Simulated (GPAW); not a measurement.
Two runs for the P K edge of atom 1 in LiPF6 (R-3). Run A: GPAW, LDA, full core hole (charged cell), 8-atom cell with 4.8 Å between holes, 7×7×7 k points, dipole transitions, Gaussian full width 0.9 eV up to 4 eV, rising linearly to 3.5 eV at 25 eV. Run B differs in one choice.

Energy from the lowest empty level; intensity scaled to a mean of 1 over the first 20 eV:

```tsv
E (eV)	A	B
-2.0	0.00	0.00
-1.0	0.00	0.00
0.0	0.00	0.00
1.0	0.00	0.00
2.0	0.00	0.00
3.0	0.03	0.00
4.0	6.50	3.72
5.0	9.55	9.91
6.0	0.30	0.11
7.0	0.30	0.30
8.0	0.36	0.44
9.0	0.32	0.22
10.0	0.41	0.51
11.0	0.29	0.29
12.0	0.12	0.07
13.0	0.09	0.05
14.0	0.14	0.15
15.0	0.19	0.21
16.0	0.20	0.20
17.0	0.22	0.20
18.0	0.25	0.29
19.0	0.23	0.27
20.0	0.20	0.14
21.0	0.19	0.17
22.0	0.22	0.22
23.0	0.25	0.25
24.0	0.28	0.24
25.0	0.32	0.35
26.0	0.37	0.38
27.0	0.42	0.38
28.0	0.45	0.52
29.0	0.45	0.52
30.0	0.40	0.40
31.0	0.34	0.30
32.0	0.31	0.28
```

Question: What was changed?
a) the broadening
b) the k mesh of the field
c) the size of the supercell
d) the plane-wave cutoff

(a): run B changes the broadening from Gaussian full width 0.9 eV up to 4 eV, rising linearly to 3.5 eV at 25 eV to Gaussian full width 0.5 eV up to 4 eV, rising linearly to 1.5 eV at 25 eV. The scaled spectrum changes by 35 % r.m.s. The highest intensity below 16 eV goes from 4.6 eV (13.94) to 4.6 eV (19.61). Other settings could leave a like mark; this is the one that was changed.

What the underlying runs cost (GPAW, LDA, LiPF6, 8 atoms, cutoff 500 eV), all on 4 MPI ranks of AMD EPYC 9R14 (Zen 4), shared host:

| run | k-mesh | spectrum's k-mesh | empty bands | core hole | runs | wall time |
| --- | --- | --- | --- | --- | --- | --- |
| SCF | 6×6×6 | – | – | – | 1 | 27 s |
| core-level spectrum | 5×5×5 | 7×7×7 | 53 | FCH | 2 | 57 to 58 s each |

[Banner, clock and machine lines of the logs are left out without a mark of their own.]

[Logs are printed without paths, hosts, clocks, repeated set-up lines and the standing remarks that a program may print on its own settings, such as how far it seeks lower states.]

[Hosts, paths, dates, database ids (printed as entryN), source tags and the programs' standing remarks are cut or masked in the printed files.]

[Lists of maxima count a maximum above −3 eV only where it reaches 4 % of the highest in the window and stands out from its surroundings by 2 % of it (1.5 % where it reaches 55 %); shoulders and weaker maxima are passed over, and of the rest the first, up to two pre-edge ones and the few strongest are named.]
